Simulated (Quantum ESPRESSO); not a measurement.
# ZnSe (Stilleite): phonons by level of theory, part 2 of 4

Wanted: the same phonon run on ZnSe (Stilleite) at several levels.

Quantum ESPRESSO 7.5; DFT LDA, scalar-relativistic, plane waves, GBRV ultrasoft pseudopotentials.

So far, final volume (Å³): step 3 (relaxation) 43.2.

## Step 5: Linear response at Γ

At q = 0 one unit cell holds all displacements; symmetry groups them into irreducible representations that are solved one by one. The response to a field gives ε∞ and the Born charges, which polar modes need.

Contents of ph.in:

```
phonons
 &inputph
    prefix='x',
    outdir='./tmp',
    fildyn='g.dyn',
    tr2_ph=1.0d-18,
    epsil=.true.,
 /
0.000000000000 0.000000000000 0.000000000000
```

Launch:

```
$ OMP_NUM_THREADS=1 mpirun -n 4 ph.x -nk 4 -in ph.in > ph.out
```

The program printed:

```text
[banners, grids, parts of the stress and lines that vanish by symmetry left out]
[banner, memory and clock lines left out]
Program PHONON v.7.5

     ./tmp/x.save/

     IMPORTANT: XC functional enforced from input :
     Exchange-correlation= PZ
                           (   1   1   0   0   0   0   0)
     Any further DFT definition will be discarded
     Please, verify this is what you really want

     G-vector sticks info

     Reading collected, re-writing distributed wavefunctions in ./tmp/

     Number and degeneracy of irreps per q-point
       N         xq(1)         xq(2)         xq(3)   N irreps
       1   0.000000000   0.000000000   0.000000000       2
        3   3

     Calculation of q =    0.0000000   0.0000000   0.0000000

     phonons

     bravais-lattice index     =            0
     lattice parameter (alat)  =       7.4434  a.u.
     unit-cell volume          =     291.6124 (a.u.)^3
     number of atoms/cell      =            2
     number of atomic types    =            2
     kinetic-energy cut-off    =      45.0000  Ry
     charge density cut-off    =     270.0000  Ry
     convergence threshold     =      1.0E-18
     beta                      =       0.7000
     number of iterations used =            4
     Exchange-correlation= PZ
                           (   1   1   0   0   0   0   0)

     celldm(1)=    7.44344  celldm(2)=    0.00000  celldm(3)=    0.00000
     celldm(4)=    0.00000  celldm(5)=    0.00000  celldm(6)=    0.00000

     crystal axes: (cart. coord. in units of alat)
               a(1) = (  0.0000  0.7071  0.7071 )
               a(2) = (  0.7071  0.0000  0.7071 )
               a(3) = (  0.7071  0.7071  0.0000 )

     reciprocal axes: (cart. coord. in units 2 pi/alat)
               b(1) = ( -0.7071  0.7071  0.7071 )
               b(2) = (  0.7071 -0.7071  0.7071 )
               b(3) = (  0.7071  0.7071 -0.7071 )

     Atoms inside the unit cell:

     Cartesian axes

     site n.  atom      mass           positions (alat units)
        1  Zn     65.3800   tau(    1) = (    0.00000    0.00000    0.00000  )
        2  Se     78.9710   tau(    2) = (    0.35355    0.35355    0.35355  )

     Computing dynamical matrix for
                    q = (   0.0000000   0.0000000   0.0000000 )

     25 Sym.Ops. (with q -> -q+G )

     G cutoff =  378.9233  (  22075 G-vectors)     FFT grid: ( 40, 40, 40)
     G cutoff =  252.6155  (  11935 G-vectors)  smooth grid: ( 32, 32, 32)
     number of k points=    29
                       cart. coord. in units 2pi/alat
        k(    1) = (   0.0000000   0.0000000   0.0000000), wk =   0.0039062
        k(    2) = (   0.0883883   0.0883883  -0.0883883), wk =   0.0312500
        k(    3) = (   0.1767767   0.1767767  -0.1767767), wk =   0.0312500
        [... further k-points left out ...]

     PseudoPot. # 1 for Zn read from file:
     ./pseudo/Zn.upf
     Pseudo is Ultrasoft, Zval = 20.0
     Using radial grid of  943 points,  6 beta functions with:
                l(1) =   0
                l(2) =   0
                l(3) =   1
                l(4) =   1
                l(5) =   2
                l(6) =   2
     Q(r) pseudized with  8 coefficients,  rinner =    1.100   1.100   1.100
                                                       1.100   1.100

     PseudoPot. # 2 for Se read from file:
     ./pseudo/Se.upf
     Pseudo is Ultrasoft + core correction, Zval =  6.0
     Using radial grid of  877 points,  6 beta functions with:
                l(1) =   0
                l(2) =   0
                l(3) =   1
                l(4) =   1
                l(5) =   2
                l(6) =   2
     Q(r) pseudized with  8 coefficients,  rinner =    1.300   1.300   1.300
                                                       1.300   1.300

     Mode symmetry, T_d (-43m)  point group:

     Electric field:
     Dielectric constant
     Born effective charges as d Force / d E

     Atomic displacements:
     There are    2 irreducible representations

     Representation     1      3 modes -  To be done

     Representation     2      3 modes -  To be done

     Alpha used in Ewald sum =   2.6000

     Electric Fields Calculation

      iter #   1   av.it.:   9.5
      thresh= 1.000E-02 alpha_mix =  0.700 |ddv_scf|^2 =  1.890E-07

      iter #   2   av.it.:  19.9
      thresh= 4.347E-05 alpha_mix =  0.700 |ddv_scf|^2 =  9.804E-09

      iter #   3   av.it.:  19.9
      thresh= 9.901E-06 alpha_mix =  0.700 |ddv_scf|^2 =  1.024E-10

      iter #   4   av.it.:  21.5
      thresh= 1.012E-06 alpha_mix =  0.700 |ddv_scf|^2 =  1.779E-12

      iter #   5   av.it.:  20.3
      thresh= 1.334E-07 alpha_mix =  0.700 |ddv_scf|^2 =  8.180E-14

      iter #   6   av.it.:  20.5
      thresh= 2.860E-08 alpha_mix =  0.700 |ddv_scf|^2 =  1.574E-16

      iter #   7   av.it.:  22.0
      thresh= 1.255E-09 alpha_mix =  0.700 |ddv_scf|^2 =  8.780E-18

      iter #   8   av.it.:  21.8
      thresh= 2.963E-10 alpha_mix =  0.700 |ddv_scf|^2 =  1.689E-20

     End of electric fields calculation

          Dielectric constant in cartesian axis

          (       8.401571646      -0.000000000      -0.000000000 )
          (       0.000000000       8.401571646      -0.000000000 )
          (      -0.000000000      -0.000000000       8.401571646 )

          Effective charges (d Force / dE) in cartesian axis without acoustic sum rule applied (asr)

           atom    1  Zn    Mean Z*:        1.98315
      Ex  (        1.98315       -0.00000       -0.00000 )
      Ey  (       -0.00000        1.98315       -0.00000 )
      Ez  (       -0.00000       -0.00000        1.98315 )
           atom    2  Se    Mean Z*:       -2.03876
      Ex  (       -2.03876        0.00000       -0.00000 )
      Ey  (        0.00000       -2.03876        0.00000 )
      Ez  (       -0.00000        0.00000       -2.03876 )

          Effective charges Sum: Mean:       -0.05560
             -0.05560       -0.00000       -0.00000
             -0.00000       -0.05560       -0.00000
             -0.00000       -0.00000       -0.05560

          Effective charges (d Force / dE) in cartesian axis with asr applied:
           atom    1  Zn    Mean Z*:        2.01095
      E*x (        2.01095       -0.00000       -0.00000 )
      E*y (       -0.00000        2.01095       -0.00000 )
      E*z (       -0.00000       -0.00000        2.01095 )
           atom    2  Se    Mean Z*:       -2.01095
      E*x (       -2.01095        0.00000        0.00000 )
      E*y (        0.00000       -2.01095        0.00000 )
      E*z (        0.00000        0.00000       -2.01095 )

     Representation #   1 modes #   1   2   3

     Self-consistent Calculation

      iter #   1   av.it.:   8.2
      thresh= 1.000E-02 alpha_mix =  0.700 |ddv_scf|^2 =  8.010E-08

      iter #   2   av.it.:  21.0
      thresh= 2.830E-05 alpha_mix =  0.700 |ddv_scf|^2 =  3.826E-09

      iter #   3   av.it.:  21.2
      thresh= 6.186E-06 alpha_mix =  0.700 |ddv_scf|^2 =  2.611E-10

      iter #   4   av.it.:  20.6
      thresh= 1.616E-06 alpha_mix =  0.700 |ddv_scf|^2 =  1.352E-12

      iter #   5   av.it.:  22.4
      thresh= 1.163E-07 alpha_mix =  0.700 |ddv_scf|^2 =  1.059E-14

      iter #   6   av.it.:  22.0
      thresh= 1.029E-08 alpha_mix =  0.700 |ddv_scf|^2 =  2.502E-16

[...]
End of self-consistent calculation

     Convergence has been achieved

     Representation #   2 modes #   4   5   6

     Self-consistent Calculation

[...]
iter #   3   av.it.:  22.6
      thresh= 3.536E-05 alpha_mix =  0.700 |ddv_scf|^2 =  4.675E-09

      iter #   4   av.it.:  22.5
      thresh= 6.837E-06 alpha_mix =  0.700 |ddv_scf|^2 =  7.649E-11

      iter #   5   av.it.:  21.7
      thresh= 8.746E-07 alpha_mix =  0.700 |ddv_scf|^2 =  1.577E-12

      iter #   6   av.it.:  22.8
      thresh= 1.256E-07 alpha_mix =  0.700 |ddv_scf|^2 =  7.253E-15

      iter #   7   av.it.:  22.2
      thresh= 8.516E-09 alpha_mix =  0.700 |ddv_scf|^2 =  2.977E-16

      iter #   8   av.it.:  21.0
      thresh= 1.725E-09 alpha_mix =  0.700 |ddv_scf|^2 =  3.213E-18

      iter #   9   av.it.:  22.4
      thresh= 1.792E-10 alpha_mix =  0.700 |ddv_scf|^2 =  1.793E-20

     End of self-consistent calculation

     Convergence has been achieved

     Number of q in the star =    1
     List of q in the star:
          1   0.000000000   0.000000000   0.000000000

          Dielectric constant in cartesian axis

          (       8.401571646      -0.000000000      -0.000000000 )
          (       0.000000000       8.401571646      -0.000000000 )
          (      -0.000000000      -0.000000000       8.401571646 )

          Effective charges (d Force / dE) in cartesian axis without acoustic sum rule applied (asr)

           atom    1  Zn    Mean Z*:        1.98315
      Ex  (        1.98315       -0.00000       -0.00000 )
      Ey  (       -0.00000        1.98315       -0.00000 )
      Ez  (       -0.00000       -0.00000        1.98315 )
           atom    2  Se    Mean Z*:       -2.03876
      Ex  (       -2.03876        0.00000       -0.00000 )
      Ey  (        0.00000       -2.03876        0.00000 )
      Ez  (       -0.00000        0.00000       -2.03876 )

          Effective charges Sum: Mean:       -0.05560
             -0.05560       -0.00000       -0.00000
             -0.00000       -0.05560       -0.00000
             -0.00000       -0.00000       -0.05560

          Effective charges (d Force / dE) in cartesian axis with asr applied:
           atom    1  Zn    Mean Z*:        2.01095
      E*x (        2.01095       -0.00000       -0.00000 )
      E*y (       -0.00000        2.01095       -0.00000 )
      E*z (       -0.00000       -0.00000        2.01095 )
           atom    2  Se    Mean Z*:       -2.01095
      E*x (       -2.01095        0.00000        0.00000 )
      E*y (        0.00000       -2.01095        0.00000 )
      E*z (        0.00000        0.00000       -2.01095 )

     Diagonalizing the dynamical matrix

     q = (    0.000000000   0.000000000   0.000000000 )

 **************************************************************************
     freq (    1) =      -0.255109 [THz] =      -8.509526 [cm-1]
     freq (    2) =      -0.255109 [THz] =      -8.509526 [cm-1]
     freq (    3) =      -0.255109 [THz] =      -8.509526 [cm-1]
     freq (    4) =       6.540158 [THz] =     218.156196 [cm-1]
     freq (    5) =       6.540158 [THz] =     218.156196 [cm-1]
     freq (    6) =       6.540158 [THz] =     218.156196 [cm-1]
 **************************************************************************

     Mode symmetry, T_d (-43m)  point group:

     freq (   1-   3) =         -8.5  [cm-1]   --> T_2  G_15 P_4   I+R
     freq (   4-   6) =        218.2  [cm-1]   --> T_2  G_15 P_4   I+R
```

The job ended after 2.5 min (4 MPI ranks of Intel Xeon at 2.70GHz, shared host).

Read from the output:

- miss of the charge sum rule: 0.05561 e
- largest acoustic frequency at the zone centre before the sum rule: -8.51 cm⁻¹
- highest optical zone-centre mode (no LO-TO term): 218.2 cm⁻¹
- lowest optical zone-centre mode: 218.2 cm⁻¹
- mean high-frequency dielectric constant: 8.402
- largest Born charge in size (third of the trace): 2.039 e

Born charge (rows field, columns displacement), before the sum rule (e), principal values of the symmetric part by kind of site:

```csv
atom,atoms with these values,low,middle,high,mean
Zn1,1,1.98,1.98,1.98,1.98
Se2,1,-2.04,-2.04,-2.04,-2.04
```

In full for Se2:

```
-2.04  0.00  0.00
 0.00 -2.04  0.00
 0.00  0.00 -2.04
```

High-frequency dielectric tensor:

```
8.40 0.00 0.00
0.00 8.40 0.00
0.00 0.00 8.40
```

The acoustic modes at Γ come out as far as 8.5 cm⁻¹ from zero, where they should vanish, a small numerical error; the Born charges miss their sum rule by 0.056 e, too much: mesh or cutoff is short for the field response.

## Step 6: Zone-centre analysis

A rigid shift of the crystal must cost nothing, but grids and finite bases break this; the acoustic sum rule is imposed before the matrix is diagonalised again. With Born charges the intensities follow, and the static dielectric tensor.

Contents of dynmat.in:

```
 &input
    fildyn='g.dyn',
    asr='simple',
    fileig='dynmat.eig',
    lperm=.true.,
 /
```

Launch:

```
$ dynmat.x -in dynmat.in > dynmat.out
```

The program printed:

```text
[banner, memory and clock lines left out]
Program DYNMAT v.7.5

     Reading Dynamical Matrix from file g.dyn
     ...Force constants read
     ...epsilon and Z* read
     A direction for q was not specified:TO-LO splitting will be absent

     Polarizability (A^3 units)
     multiply by 0.288418 for Clausius-Mossotti correction
        25.452087    0.000000   -0.000000
        -0.000000   25.452087   -0.000000
        -0.000000   -0.000000   25.452087

     IR activities are in (D/A)^2/amu units

# mode   [cm-1]    [THz]      IR
    1     -0.00   -0.0000    0.0000
    2      0.00    0.0000    0.0000
    3      0.00    0.0000    0.0000
    4    218.33    6.5455    2.6084
    5    218.33    6.5455    2.6084
    6    218.33    6.5455    2.6084

Electronic dielectric permittivity tensor (relative, adimensional)
         8.401572    0.000000   -0.000000
        -0.000000    8.401572   -0.000000
        -0.000000   -0.000000    8.401572

 ... with zone-center polar mode contributions
        11.102289    0.000000    0.000000
         0.000000   11.102289    0.000000
         0.000000    0.000000   11.102289
```

The job ended after 0.74 s (1 thread).

This step gave:

```
highest optical zone-centre mode (no LO-TO term) : 218.3 cm⁻¹
lowest optical zone-centre mode                  : 218.3 cm⁻¹
mean static dielectric constant                  : 11.10
```

Unit eigenvectors of the mass-weighted matrix after the sum rule; no LO-TO term. The modes at Γ (shares of kinetic energy by element, %):

| mode | frequency (cm⁻¹) | symmetry | Zn % | Se % |
| --- | --- | --- | --- | --- |
| 1 | 0.0 | acoustic | 45 | 55 |
| 2 | 0.0 | acoustic | 45 | 55 |
| 3 | 0.0 | acoustic | 45 | 55 |
| 4 | 218.3 | T2 | 55 | 45 |
| 5 | 218.3 | T2 | 55 | 45 |
| 6 | 218.3 | T2 | 55 | 45 |

Displacements in mode 6 (218.3 cm⁻¹), the largest set to 1:
```
Zn1  0.00  1.00  0.00
Se2  0.00 -0.83  0.00
```

Degenerate modes summed, no LO-TO term. Lines of the infrared spectrum (strongest = 100):

```
position (cm⁻¹)  lines merged  label  IR intensity, relative
            218             3     T2                     100
```

Static dielectric tensor (ions relaxed, fixed cell):

```
11.10  0.00  0.00
 0.00 11.10  0.00
 0.00  0.00 11.10
```

The rule moves no optical mode by more than 0.2 cm⁻¹.

## Step 7: Modes along a direction of q (1 0 0)

A longitudinal polar mode sets up a macroscopic field that stiffens it; the term hangs on the direction from which q goes to zero.

Contents of dynmat.in:

```
 &input
    fildyn='g.dyn',
    asr='simple',
    fileig='dynmat.eig',
    q(1)=1.0,
    q(2)=0.0,
    q(3)=0.0,
 /
```

Launch:

```
$ dynmat.x -in dynmat.in > dynmat.out
```

The program printed:

```text
[banner, memory and clock lines left out]
Program DYNMAT v.7.5

     Reading Dynamical Matrix from file g.dyn
     ...Force constants read
     ...epsilon and Z* read

     Polarizability (A^3 units)
     multiply by 0.288418 for Clausius-Mossotti correction
        25.452087    0.000000   -0.000000
        -0.000000   25.452087   -0.000000
        -0.000000   -0.000000   25.452087

     IR activities are in (D/A)^2/amu units

# mode   [cm-1]    [THz]      IR
    1      0.00    0.0000    0.0000
    2      0.00    0.0000    0.0000
    3      0.00    0.0000    0.0000
    4    218.33    6.5455    2.6084
    5    218.33    6.5455    2.6084
    6    250.99    7.5244    2.6084
```

Elapsed: 0.7 s, on 1 thread.

Read from the output:

```yaml
highest_mode_moved_by_the_lo_to_term: 251.0 cm⁻¹
```

Zone-centre frequencies as printed; negative means imaginary. Modes:

```
mode  frequency (cm⁻¹)
   1                 0
   2                 0
   3                 0
   4             218.3
   5             218.3
   6               251
```

The field moves one mode, from 218 to 251 cm⁻¹; the others stay.

## Step 8: Relaxation, PBE, GBRV ultrasoft

Each level has its own equilibrium cell, and frequencies belong to that cell.

The potential files change with the level, under the same file names as before.

This step: DFT PBE, scalar-relativistic, plane waves, GBRV ultrasoft pseudopotentials (Quantum ESPRESSO 7.5).

Contents of relax.in:

```
 &control
    calculation='vc-relax',
    prefix='x',
    outdir='./tmp',
    pseudo_dir='./pseudo',
    tprnfor=.true.,
    tstress=.true.,
    forc_conv_thr=2.0d-05,
    etot_conv_thr=1.0d-07,
    nstep=40,
 /
 &system
    ibrav=0,
    nat=2,
    ntyp=2,
    ecutwfc=54,
    ecutrho=324.0,
    occupations='fixed',
    nbnd=15,
 /
 &electrons
    conv_thr=1.0d-11,
    mixing_beta=0.7,
    electron_maxstep=100,
 /
 &ions
 /
 &cell
    press_conv_thr=0.2,
 /
ATOMIC_SPECIES
 Zn     65.3800  Zn.upf
 Se     78.9710  Se.upf
CELL_PARAMETERS angstrom
     0.000000000    2.785221747    2.785221747
     2.785221747    0.000000000    2.785221747
     2.785221747    2.785221747    0.000000000
ATOMIC_POSITIONS crystal
 Zn     0.000000000   0.000000000   0.000000000
 Se     0.250000000   0.250000000   0.250000000
K_POINTS automatic
 8 8 8 0 0 0
```

Launch:

```
$ OMP_NUM_THREADS=1 mpirun -n 4 pw.x -nk 4 -in relax.in > relax.out
```

The program printed:

```text
[banners, grids, parts of the stress and lines that vanish by symmetry left out]
[banner, memory and clock lines left out]
Program PWSCF v.7.5

[...]
kinetic-energy cutoff     =      54.0000  Ry
     charge density cutoff     =     324.0000  Ry
     scf convergence threshold =      1.0E-11
[...]
energy convergence thresh.=      1.0E-07
     force convergence thresh. =      2.0E-05
     press convergence thresh. =      2.0E-01
     Exchange-correlation= SLA  PW   PBE  PBE
                           (   1   4   3   4   0   0   0)
[...]
24 Sym. Ops. (no inversion) found
[...]
number of k points=    29
[...]
End of self-consistent calculation
[...]
highest occupied, lowest unoccupied level (ev):     7.0662    8.5606
!    total energy              =    -505.25631249 Ry
[...]
convergence has been achieved in  10 iterations
[...]
kinetic-energy cutoff     =      54.0000  Ry
     charge density cutoff     =     324.0000  Ry
     scf convergence threshold =      1.0E-13
[...]
press convergence thresh. =      2.0E-01
     Exchange-correlation= SLA  PW   PBE  PBE
                           (   1   4   3   4   0   0   0)
[...]
24 Sym. Ops. (no inversion) found
[...]
number of k points=    29
[...]
End of self-consistent calculation
[...]
highest occupied, lowest unoccupied level (ev):     5.9357    7.0919
!    total energy              =    -505.26142196 Ry
[...]
convergence has been achieved in  12 iterations
[...]
atom    1 type  1   force =     0.00000000   -0.00000000    0.00000000
     atom    2 type  2   force =    -0.00000000    0.00000000   -0.00000000
     Total force =     0.000000     Total SCF correction =     0.000000
[...]
total   stress  (Ry/bohr**3)                   (kbar)     P=        1.20
[...]
XML data file, charge density, pseudopotentials, collected wavefunctions
```

Wall time 60 s (4 MPI ranks).

Step by step:

```csv
step,energy less that of the first step (eV),largest force (eV/Å),pressure (GPa),volume (Å³)
1,0.0000,0.0000,5.96,43.21
2,-0.0392,0.0000,3.57,44.54
3,-0.0615,0.0000,1.29,46.03
4,-0.0653,0.0000,0.11,46.91
5,-0.0653,0.0000,0.00,47.00
6,-0.0653,0.0000,0.00,47.00
7,-0.0695,0.0000,0.12,47.00
```

```csv
"conventional cell, symmetrised",before,after,change
a (Å),5.570,5.729,+2.8 %
b (Å),5.570,5.729,+2.8 %
c (Å),5.570,5.729,+2.8 %
volume (Å³/atom),21.61,23.50,+8.8 %
```

The relaxed structure:

```cif
data_structure
_symmetry_space_group_name_H-M 'P 1'
_symmetry_Int_Tables_number 1
_cell_length_a 4.0507
_cell_length_b 4.0507
_cell_length_c 4.0507
_cell_angle_alpha 60.000
_cell_angle_beta 60.000
_cell_angle_gamma 60.000
_cell_volume 47.00
loop_
_atom_site_label
_atom_site_type_symbol
_atom_site_fract_x
_atom_site_fract_y
_atom_site_fract_z
_atom_site_occupancy
Zn1 Zn 0.00000 0.00000 0.00000 1
Se2 Se 0.25000 0.25000 0.25000 1
```

Read from the output:

```yaml
volume_per_atom: 23.50 Å³
pressure: 0.12 GPa
gap_on_the_k_mesh: 1.156 eV
```

The volume changes by +8.8 % from the cell with which this run began.

(Continued in part 3 of 4.)

[Host names and launcher messages were left out of these logs when they were recorded.]

[Logs are printed without paths, hosts, clocks, repeated set-up lines and the standing remarks that a program may print on its own settings, such as how far it seeks lower states.]

[Hosts, paths, dates, database ids (printed as entryN), source tags and the programs' standing remarks are cut or masked in the printed files.]
